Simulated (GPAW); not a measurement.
Planning a run of GPAW 26.7.0 on Ga2S3 (Cc). The input:

```python
import json
import numpy as np
from gpaw.mpi import world
from ase import Atoms
from gpaw import GPAW, PW, FermiDirac

atoms = Atoms(['Ga', 'Ga', 'Ga', 'Ga', 'S', 'S', 'S', 'S', 'S', 'S'],
    cell=[[5.5535000000, -3.1975000000, 0.0000000000],
      [5.5535000000, 3.1975000000, 0.0000000000],
      [-3.6339226554, 0.0000000000, 6.0074160114]],
    scaled_positions=[[0.6397900000, 0.4444700000, 0.1251200000],
      [0.4444700000, 0.6397900000, 0.6251200000],
      [0.2682000000, 0.1323200000, 0.1155900000],
      [0.1323200000, 0.2682000000, 0.6155900000],
      [0.9089000000, 0.0811000000, 0.9838000000],
      [0.0811000000, 0.9089000000, 0.4838000000],
      [0.4303000000, 0.2453000000, 0.4999000000],
      [0.2453000000, 0.4303000000, 0.9999000000],
      [0.5901000000, 0.7581000000, 0.0084000000],
      [0.7581000000, 0.5901000000, 0.5084000000]],
    pbc=(True, True, True))
calc = GPAW(mode=PW(450),
    xc='LDA',
    kpts={'size': (4, 4, 4), 'gamma': True},
    occupations=FermiDirac(0.001),
    nbands=-11,
    convergence={'density': 1e-6, 'bands': -3},
    maxiter=100,
    txt='gs.txt')
atoms.calc = calc
res = {'energy': atoms.get_potential_energy(), 'forces': atoms.get_forces(), 'stress': atoms.get_stress()}
kpts = calc.get_ibz_k_points()
res['kpts'] = kpts
res['eigenvalues'] = [calc.get_eigenvalues(kpt=k) for k in range(len(kpts))]
res['n_electrons'] = calc.get_number_of_electrons()
calc.write('gs.gpw')

if world.rank == 0:
    with open('result.json', 'w') as f:
        json.dump(res, f, default=lambda x: x.tolist())
```

```sh
mpirun -n 8 gpaw python run.py
```

**Question.** How long will it take on 8 MPI ranks of Arm Neoverse V1, shared host, and how much memory?

It took 95 s; on shared hardware allow 47 s to 3.2 min. Peak host memory was 1.6 GiB.

[Paths, hosts, dates, memory and timing lines, banners, echoed tables and standing remarks are left out of the program output.]

[Logs are printed without paths, hosts, clocks, repeated set-up lines and the standing remarks that a program may print on its own settings, such as how far it seeks lower states.]

[Runs of the session that timed out or met a known fault of the program may be left out.]

[Hosts, paths, dates, database ids (printed as entryN), source tags and the programs' standing remarks are cut or masked in the printed files.]
